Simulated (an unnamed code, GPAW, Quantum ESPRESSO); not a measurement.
# The (111) face of rock-salt SnSe (slab Sn5Se6): surface electronic structure, part 7 of 9

Aim: the bands that angle-resolved photoemission would see on the (111) face of rock-salt SnSe (slab Sn5Se6), and the vacuum level.

unnamed code, Quantum ESPRESSO 7.5 and GPAW 26.7.0; DFT, LDA, plane-wave PAW, default files, scalar-relativistic (the session's first sound run).

So far, work function, upper face (eV): step 3 (relaxing the atoms, LDA) 5.69; step 4 (bands by layer, LDA) 5.69; step 5 (with spin–orbit coupling, LDA spin-orbit) 5.67; step 6 (core levels by total-energy differences, LDA) 5.69; step 8 (Quantum ESPRESSO: planar potential) 5.69.

## (11) GPAW, plane waves

This step: DFT, LDA, PAW datasets of GPAW, plane waves, scalar-relativistic (GPAW 26.7.0).

GPAW, with its own PAW datasets and plane waves, is a further check on the main run's cell.

Input file run.py:

```python
import json
import numpy as np
from ase import Atoms
from ase.parallel import paropen
from gpaw import GPAW, PW, FermiDirac, Mixer, MixerDif, setup_paths

atoms = Atoms(['Se', 'Sn', 'Se', 'Sn', 'Se', 'Sn', 'Se', 'Sn', 'Se', 'Sn', 'Se'],
              cell=[[4.256783, -0.0, 0.0], [2.128391, 3.686482, 0.0], [0.0, 0.0, 30.378243]],
              scaled_positions=[[0.666667, 0.666667, 0.766575], [0.333333, 0.333333, 0.72423], [0.0, -0.0, 0.662091], [0.666667, 0.666667, 0.614412], [0.333333, 0.333333, 0.557206], [0.0, 0.0, 0.5], [0.666667, 0.666667, 0.442794], [0.333333, 0.333333, 0.385588], [0.0, 0.0, 0.337909], [0.666667, 0.666667, 0.27577], [0.333333, 0.333333, 0.233425]],
              pbc=(True, True, True))
params = dict(mode=PW(420),
              xc='LDA',
              kpts={'size': (12, 12, 1), 'gamma': True},
              occupations=FermiDirac(0.05),
              nbands=-17,
              maxiter=200,
              txt='gs.txt',
              mixer=Mixer(0.05, 8, 80))
atoms.calc = calc = GPAW(**params)
atoms.get_potential_energy()
ef = calc.get_fermi_level()
nk, ns = len(calc.get_ibz_k_points()), calc.get_number_of_spins()
out = dict(free=atoms.get_potential_energy(force_consistent=True), ef=ef, nel=calc.get_number_of_electrons(), cell=atoms.cell[:], frac=atoms.get_scaled_positions(wrap=False),
           eig=[[calc.get_eigenvalues(k, s) for k in range(nk)] for s in range(ns)], forces=atoms.get_forces(apply_constraint=False))
out['v'] = calc.get_electrostatic_potential().mean(axis=(0, 1))
out['site_potential'] = calc.get_atomic_electrostatic_potentials()
dos = calc.dos(shift_fermi_level=False)
e = ef + np.arange(-30, 12, 0.05)
out['e'], out['dos'] = e - ef, dos.raw_dos(e, width=0.15)
kpts = [[-0.333333, 0.333333, 0.0], [-0.375, 0.3125, 0.0], [-0.416667, 0.291667, 0.0], [-0.458333, 0.270833, 0.0], ..., [-0.354167, 0.291667, 0.0]]  # list cut here
bands = calc.fixed_density(kpts=kpts, symmetry='off', txt='bands.txt', convergence={'bands': -4})
out['band_e'] = [[bands.get_eigenvalues(k, s) for k in range(len(kpts))] for s in range(ns)]
bands.write('bands.gpw', mode='all')
with paropen('out.json', 'w') as f:
    json.dump(out, f, default=lambda a: a.tolist())
```

Started as:

```sh
$ OMP_NUM_THREADS=1 mpirun -n 4 gpaw python run.py > run.log
```

Numbers of over 12 decimals in the logs are rounded to 6 here.

The log of the run:

```text
__  _  _
 | _ |_)|_||  |
 |__||  | ||/\| - 26.7.0

units:  Angstrom and eV
cores:  4
OpenMP: True

Versions:

Paths:

Git-hashes:

OMP_NUM_THREADS: 1

Environment variables:
  GPAW_CPUPY:          False
  GPAW_DEBUG:          False
  GPAW_MPI_BACKEND:    cgpaw
  GPAW_MPI_OPTIONS:    None
  GPAW_NO_C_EXTENSION: False
  GPAW_NO_GPU_MPI:     False
  GPAW_TRACE:          False
  GPAW_USE_GPUS:       False

Input parameters:
  mode=PW(ecut=420.0),
  kpts=MonkhorstPack(size=(12, 12, 1), gamma=True),
  maxiter=200,
  mixer=Pulay(name='pulay', nmaxold=8, beta=0.05, weight=80, sigma=0.015, g_ss=None),
  nbands=-17,
  occupations=Occupations(name='fermi-dirac', width=0.05, fixmagmom=False),
  xc=XC(name='LDA')

Diagonalizing LCAO Hamiltonian
Converting LCAO to pw mode

                   Se

             Sn

       Se          Sn

             Se

       Sn
                   Se

             Sn

       Se
                   Sn

             Se

Atoms  # Å, Bohr magnetons
|    | symbol |        x |        y |         z |    initial magnetic moments |
|----|--------|----------|----------|-----------|-----------------------------|
|  0 |     Se | 4.256785 | 2.457656 | 23.287202 | ( 0.0000,  0.0000,  0.0000) |
|  1 |     Sn | 2.128389 | 1.228826 | 22.000835 | ( 0.0000,  0.0000,  0.0000) |
|  2 |     Se | 0.000000 | 0.000000 | 20.113161 | ( 0.0000,  0.0000,  0.0000) |
|  3 |     Sn | 4.256785 | 2.457656 | 18.664757 | ( 0.0000,  0.0000,  0.0000) |
|  4 |     Se | 2.128389 | 1.228826 | 16.926939 | ( 0.0000,  0.0000,  0.0000) |
|  5 |     Sn | 0.000000 | 0.000000 | 15.189122 | ( 0.0000,  0.0000,  0.0000) |
|  6 |     Se | 4.256785 | 2.457656 | 13.451304 | ( 0.0000,  0.0000,  0.0000) |
|  7 |     Sn | 2.128389 | 1.228826 | 11.713486 | ( 0.0000,  0.0000,  0.0000) |
|  8 |     Se | 0.000000 | 0.000000 | 10.265082 | ( 0.0000,  0.0000,  0.0000) |
|  9 |     Sn | 4.256785 | 2.457656 |  8.377408 | ( 0.0000,  0.0000,  0.0000) |
| 10 |     Se | 2.128389 | 1.228826 |  7.091041 | ( 0.0000,  0.0000,  0.0000) |

Unit cell  # Å
| periodic |        x |         y |         z |   lengths |    angles |
|----------|----------|-----------|-----------|-----------|-----------|
|      yes | 4.256783 | -0.000000 |  0.000000 |  4.256783 | 90.000000 |
|      yes | 2.128391 |  3.686482 |  0.000000 |  4.256783 | 90.000000 |
|      yes | 0.000000 |  0.000000 | 30.378243 | 30.378243 | 60.000004 |

Number of symmetries: 2
Symmetry operations  # r_c * U_cc + t_c -> r_c
|   | kind |            matrix            |
|---|------|------------------------------|
| 0 |  E   |  1, 0, 0,  0, 1, 0,  0, 0, 1 |
| 1 |  i   | -1, 0, 0,  0,-1, 0,  0, 0,-1 |

BZ-sampling:
  Number of BZ points: 144
  Number of IBZ points: 74

  Monkhorst-Pack size: [12, 12, 1]
  Monkhorst-Pack shift: [0.041667, 0.041667, 0.0]

K-points  # in reciprocal-cell coordinates
|     |                                coordinates |     weight |
|-----|--------------------------------------------|------------|
|   0 | ( -0.00000000,  -0.00000000,   0.00000000) | 0.00694444 |
|   1 | ( -0.00000000,   0.08333333,   0.00000000) | 0.01388889 |
|   2 | ( -0.00000000,   0.16666667,   0.00000000) | 0.01388889 |
|   3 | ( -0.00000000,   0.25000000,   0.00000000) | 0.01388889 |
|   4 | ( -0.00000000,   0.33333333,   0.00000000) | 0.01388889 |
|   5 | ( -0.00000000,   0.41666667,   0.00000000) | 0.01388889 |
|   6 | ( -0.00000000,   0.50000000,   0.00000000) | 0.00694444 |
|   7 | (  0.08333333,  -0.41666667,   0.00000000) | 0.01388889 |
|   8 | (  0.08333333,  -0.33333333,   0.00000000) | 0.01388889 |
|   9 | (  0.08333333,  -0.25000000,   0.00000000) | 0.01388889 |
| ... |                                            |            |
|  73 | (  0.50000000,   0.50000000,   0.00000000) | 0.00694444 |

Plane wave coefficients: 9393
Cutoff: 420.0 eV

Spin-components: 1 (collinear spins)
Bands:           70
Projectors:      60
Spin-degeneracy: 2
Datatype:        complex128

  Storage: CPU
  Wave functions: 767_717_440 bytes (191_929_360 per core)
  Projectors: 339_989_152 bytes (84_997_288 per core)

Parallelization:
  kpt:    4
  domain: 1
  band:   1

Density:
  Valence electrons: 106.0
  Components: 1
  Grid points: [ 21  21 144]
  Charge: 0.0  # |e|

Potential:
  Grid points: [ 21  21 144]

species:
  Se:
    name:    Selenium
    Z:       34.0
    valence: 6
    core:    28
    charge:  0.0  # [|e|]
    file:    Se.LDA.gz
    compensation charges:
      type: gauss
      rc: 0.27  # [Å]
      lmax: 2
    cutoffs:
      filter: 1.77  # [Å]
      core: 2.67  # [Å]
    projectors
    | kind |    occ | energy [eV] | rcut [Å] |
    |------|--------|-------------|----------|
    |   4s |  2.000 |     -17.472 |    0.847 |
    |   4p |  4.000 |      -6.656 |    1.005 |
    |    s |        |       9.739 |    0.847 |
    |    p |        |      20.555 |    1.005 |
    |    d |        |       0.000 |    0.847 |

    Using partial waves for Se as LCAO basis

  Sn:
    name:    Tin
    Z:       50.0
    valence: 14
    core:    36
    charge:  0.0  # [|e|]
    file:    Sn.LDA.gz
    compensation charges:
      type: gauss
      rc: 0.38  # [Å]
      lmax: 2
    cutoffs:
      filter: 2.23  # [Å]
      core: 2.35  # [Å]
    projectors
    | kind |    occ | energy [eV] | rcut [Å] |
    |------|--------|-------------|----------|
    |   5s |  2.000 |     -10.799 |    1.201 |
    |   5p |  2.000 |      -3.869 |    1.270 |
    |   4d | 10.000 |     -25.910 |    1.185 |
    |    s |        |      16.413 |    1.201 |
    |    p |        |      23.342 |    1.270 |
    |    d |        |       1.302 |    1.185 |

    Using partial waves for Sn as LCAO basis

Reference energy: -1235430.975898  # eV

eigensolver:
  PPCG
  Converge bands: occupied
  niter=2

density mixing:
  Pulay-Mixer
  Linear mixing parameters: 0.05
  Old densities: 8
  Fourier metric: weight=80, sigma=0.015

occupation numbers:
  Fermi-Dirac:
    width: 0.0500  # eV

poisson solver:
  ecut: 3360.0  # eV

xc functional:
  name: None

convergence criteria:
- Maximum [total energy] change in last 3 cyles: 0.0005 eV / valence electron
- Maximum integral of absolute [dens]ity change: 0.0001 electrons / valence electron
- Maximum integral of absolute [eigenst]ate change: 4e-08 eV^2 / valence electron
maximum number of iterations: 200

SCF iterations
|iter     |      energy | eigst |  dens |
|---------|-------------|-------|-------|
|iter:   1|  -52.473889 | -0.04 |       |
|iter:   2|  -52.311308 | -1.71 | -1.31 |
|iter:   3|  -52.097688 | -2.64 | -1.38 |
|iter:   4|  -51.742115 | -1.99 | -1.45 |
|iter:   5|  -51.718811 | -2.71 | -1.72 |
|iter:   6|  -51.712327c| -4.02 | -1.88 |
|iter:   7|  -51.697489c| -3.45 | -1.91 |
|iter:   8|  -51.695586c| -4.24 | -2.48 |
|iter:   9|  -51.693850c| -4.19 | -2.59 |
|iter:  10|  -51.693897c| -5.30 | -3.07 |
|iter:  11|  -51.693676c| -5.11 | -3.14 |
|iter:  12|  -51.693679c| -6.22 | -3.60 |
|iter:  13|  -51.693675c| -6.50 | -3.69 |
|iter:  14|  -51.693676c| -7.29 | -4.26c|
|iter:  15|  -51.693676c| -7.59c| -4.30c|

Converged in 15 steps
Energy contributions relative to reference atoms: (reference = -1235430.975898)

Energy contributions:
  Kinetic:          55.909392
  Coulomb:         -58.160216
  Zero:             -0.077721
  External:          0.000000
  Xc:              -49.335801
  Entropy:          -0.058660
  Spinorbit:         0.000000
  ----------------------------
  Free energy:     -51.723006
  Extrapolated:    -51.693676

dipole moment: (-68.937148, -39.800881, 0.000774)  # |e|*Ang

Fermi level: 1.250
Eigenvalues  # (at kpt = [-0.000, -0.000, 0.000])
| band index |      eig [eV] | occ [0-2] |
|------------|---------------|-----------|
|          0 |       -20.119 |     2.000 |
|        ... |               |           |
|         46 |        -0.417 |     2.000 |
|         47 |        -0.417 |     2.000 |
|         48 |        -0.402 |     2.000 |
|         49 |         0.162 |     2.000 |
|         50 |         0.412 |     2.000 |
|         51 |         0.717 |     2.000 |
|         52 |         0.859 |     1.999 |
|         53 |         0.995 |     1.988 |
|         54 |         1.372 |     0.159 |
|         55 |         2.605 |     0.000 |
|         56 |         2.731 |     0.000 |
|         57 |         2.731 |     0.000 |
|         58 |         3.229 |     0.000 |
|         59 |         3.229 |     0.000 |
|         60 |         3.489 |     0.000 |
|         61 |         3.976 |     0.000 |
|        ... |               |           |
|         69 |         6.419 |     0.000 |

No gap
No difference between direct/indirect transitions

Forces  # eV/Ang
|        x |        y |        z |
|----------|----------|----------|
| -0.00001 | -0.00001 | -0.02261 |  # Se   0
|  0.00001 |  0.00001 |  0.00673 |  # Sn   1
|  0.00000 |  0.00000 |  0.01111 |  # Se   2
| -0.00001 | -0.00000 | -0.17582 |  # Sn   3
|  0.00001 |  0.00001 | -0.29212 |  # Se   4
|  0.00000 |  0.00000 |  0.00000 |  # Sn   5
| -0.00001 | -0.00001 |  0.29212 |  # Se   6
|  0.00001 |  0.00000 |  0.17582 |  # Sn   7
| -0.00000 | -0.00000 | -0.01111 |  # Se   8
| -0.00001 | -0.00001 | -0.00673 |  # Sn   9
|  0.00001 |  0.00001 |  0.02261 |  # Se  10

  Init:     6.702  # ╸
  Forces:   3.146  #

Max RSS: 730.812  # MiB
```

This step gave:

```
free energy               : -51.7230 eV
Fermi energy              : 1.250 eV
work function, upper face : 5.686 eV
work function, lower face : 5.686 eV
DOS at the Fermi level    : 7.027 states/eV/cell
```

A(k,E), total over k along the path and E. Zero: Fermi level.

Ten even steps from '_' (0.1 eV⁻¹) to '@' (12.7 eV⁻¹), each cell a mean:
```
--------::....--::::==--::::----..::====--::::::--..::::----
....::::--==::..::::::::::::--::::----::::::::::::::::::....
----::..::::--::::--::--::::..::::--::..........::::..::----
____..::::::--==--::--------::--==--::::::::::::__..::::____
____________....::::....--::::::........__________..________
__________________..::..__..::::..______..........__________
______........________........____..................________
::----::::..::------==----------::..................::----::
==::......::::------::::::::::--::::....__________......::==
____....::::::..........::......::..::..::::..........__..__
__..............--==##@@@@@@##**++++++++==--====----==::..__
--------::::--++******%%##%%%%++==------------------::----==
--::......--++==--====______::==++==--==--======--::::__..--
__..::--==--::::--::__________..::::--====--------------::__
::::----::::::--..________________::..__..::::----====--::::
++==--::----::______________________........________..==++++
::::::::________________....____________....____..........::
____________________::::....::..____________........________
________________..::__________..::..________________________
____________..--::................::::::..........__________
____..::--++==::....................::::::::......::::::..__
****++==--..__........................::::..........::--++**
```
Columns: k along the path (Å⁻¹) from 0 to 2.33; rows upwards: E (eV) from -7.7 to 3.7.

Peaks of A(k,E) at the labelled points: for each region the eleven nearest the zero at most, each over 6 % of that point's highest, and the highest may be left out; weight and spread sum the levels within three half widths or 0.3 eV, so near peaks share levels. Peaks of the spectral function, the first 40 of 99 rows:

| point | weight on | E (eV) | A (1/eV) | weight near the peak | rms spread of levels (eV) |
| --- | --- | --- | --- | --- | --- |
| K | total | -4.16 | 13.58 | 3 | 0.081 |
| K | total | -3.84 | 6.887 | 1 | 0 |
| K | total | -2.94 | 13.06 | 3 | 0.085 |
| K | total | -2.76 | 7.433 | 3 | 0.085 |
| K | total | -2.16 | 15 | 3 | 0.034 |
| K | total | -0.78 | 8.78 | 3 | 0.052 |
| K | total | -0.68 | 13.93 | 3 | 0.052 |
| K | total | -0.14 | 12.67 | 2 | 0 |
| K | total | 2.38 | 14.64 | 3 | 0.037 |
| K | total | 3.2 | 6.552 | 1 | 0 |
| K | total | 3.56 | 13.01 | 2 | 0 |
| K | top | -4.34 | 2.127 | 0.595 | 0.159 |
| K | top | -4.16 | 1.24 | 0.477 | 0.081 |
| K | top | -3.84 | 1.755 | 0.265 | 0 |
| K | top | -2.94 | 1.822 | 0.482 | 0.089 |
| K | top | -2.76 | 1.491 | 0.482 | 0.089 |
| K | top | -2.16 | 4.515 | 0.825 | 0.03 |
| K | top | -0.68 | 2.462 | 0.434 | 0.039 |
| K | top | -0.14 | 2.577 | 0.408 | 0 |
| K | top | 2.38 | 1.174 | 0.255 | 0.039 |
| K | top | 3.2 | 1.378 | 0.213 | 0 |
| K | top | 3.56 | 2.498 | 0.384 | 0 |
| K | middle | -4.16 | 3.452 | 0.548 | 0.036 |
| K | middle | -3.84 | 2.295 | 0.341 | 0 |
| K | middle | -2.94 | 3.846 | 0.731 | 0.068 |
| K | middle | -2.76 | 1.144 | 0.731 | 0.068 |
| K | middle | -2.16 | 2.563 | 0.502 | 0.034 |
| K | middle | -0.78 | 3.538 | 0.867 | 0.054 |
| K | middle | -0.68 | 2.862 | 0.867 | 0.054 |
| K | middle | -0.14 | 2.039 | 0.319 | 0 |
| K | middle | 2.38 | 5.659 | 1.102 | 0.035 |
| K | middle | 3.2 | 1.315 | 0.199 | 0 |
| K | middle | 3.56 | 2.319 | 0.349 | 0 |
| Γ | total | -1.88 | 16.26 | 9 | 0.149 |
| Γ | total | -1.66 | 32.02 | 7 | 0.101 |
| Γ | total | -1.08 | 6.968 | 2 | 0.125 |
| Γ | total | -0.84 | 7.131 | 2 | 0.125 |
| Γ | total | -0.54 | 7.467 | 4 | 0.216 |
| Γ | total | -0.4 | 7.937 | 3 | 0.113 |
| Γ | total | -0.26 | 7.6 | 3 | 0.113 |

The planar mean, electrostatic potential oscillates, so the rows of the table below give means over windows of 1.69 Å about each position, cut where the curve ends. Its maxima inside the range that stand out by 2 % of the span (Å: eV): 7.7: -5.80, 9.4: -0.0417, 11.0: -4.04, 12.7: -1.23, 14.2: -1.28, 16.1: -1.28, 17.7: -1.23, 19.4: -4.04, 21.0: -0.0417, 22.7: -5.80. Its minima: 7.2: -11.2, 8.3: -11.0, 10.2: -11.2, 11.7: -11.0, 13.5: -10.8, 15.2: -11.0, 16.9: -10.8, 18.7: -11.0, 20.1: -11.2, 22.0: -11.0, 23.2: -11.2.

From the Fermi level. The planar mean, electrostatic potential by z; means over each step:

| z (Å) | planar mean, electrostatic potential (eV) |
| --- | --- |
| 0.84 | 5.69 |
| 2.54 | 5.69 |
| 4.23 | 5.67 |
| 5.92 | 3.19 |
| 7.61 | -8.63 |
| 9.30 | -4.13 |
| 10.99 | -7.91 |
| 12.68 | -5.45 |
| 14.37 | -5.48 |
| 16.05 | -5.48 |
| 17.75 | -5.45 |
| 19.44 | -7.88 |
| 21.12 | -4.16 |
| 22.82 | -8.47 |
| 24.51 | 3.44 |
| 26.20 | 5.67 |
| 27.89 | 5.69 |
| 29.58 | 5.69 |

The DOS has structure finer than the step of the table below, so its rows give means over 0.5 eV, whole bins alone (the curve runs from -22.9 to 3.45 eV). Peaks (eV: height): -21.25: 142.

The DOS by E, zero at the Fermi level; means over each step:

| E (eV) | DOS (states/eV/cell) |
| --- | --- |
| -22.0 | 0.00630 |
| -21.5 | 53.9 |
| -21.0 | 46.1 |
| -20.5 | 0.00400 |
| -20.0 | 0 |
| -19.5 | 0 |
| -19.0 | 0 |
| -18.5 | 0 |
| -18.0 | 0 |
| -17.5 | 0 |
| -17.0 | 0 |
| -16.5 | 0 |
| -16.0 | 0 |
| -15.5 | 0 |
| -15.0 | 0 |
| -14.5 | 0 |
| -14.0 | 0.590 |
| -13.5 | 3.11 |
| -13.0 | 8.80 |
| -12.5 | 10.4 |
| -12.0 | 1.11 |
| -11.5 | 0 |
| -11.0 | 0 |
| -10.5 | 0 |
| -10.0 | 0 |
| -9.5 | 0 |
| -9.0 | 0 |
| -8.5 | 0.00450 |
| -8.0 | 1.52 |
| -7.5 | 6.00 |
| -7.0 | 7.36 |
| -6.5 | 3.55 |
| -6.0 | 0.958 |
| -5.5 | 0.812 |
| -5.0 | 1.92 |
| -4.5 | 4.09 |
| -4.0 | 5.33 |
| -3.5 | 8.20 |
| -3.0 | 8.56 |
| -2.5 | 9.54 |
| -2.0 | 9.96 |
| -1.5 | 7.72 |
| -1.0 | 4.02 |
| -0.5 | 5.08 |
| 0.0 | 5.80 |
| 0.5 | 1.81 |
| 1.0 | 1.59 |
| 1.5 | 4.18 |
| 2.0 | 5.76 |
| 2.5 | 6.70 |
| 3.0 | 6.62 |

Levels are drawn here with a half width of 0.05 eV, so heights of A(k,E) don't compare between steps with other widths.

[end of part 7 of 9]

[Logs are printed without paths, hosts, clocks, repeated set-up lines and the standing remarks that a program may print on its own settings, such as how far it seeks lower states.]

[Hosts, paths, dates, database ids (printed as entryN), source tags and the programs' standing remarks are cut or masked in the printed files.]

[Maps of the electrostatic potential energy from the unnamed code leave out the sawtooth potential of an applied field or a dipole correction, so their vacuum need not be flat; work functions include it.]
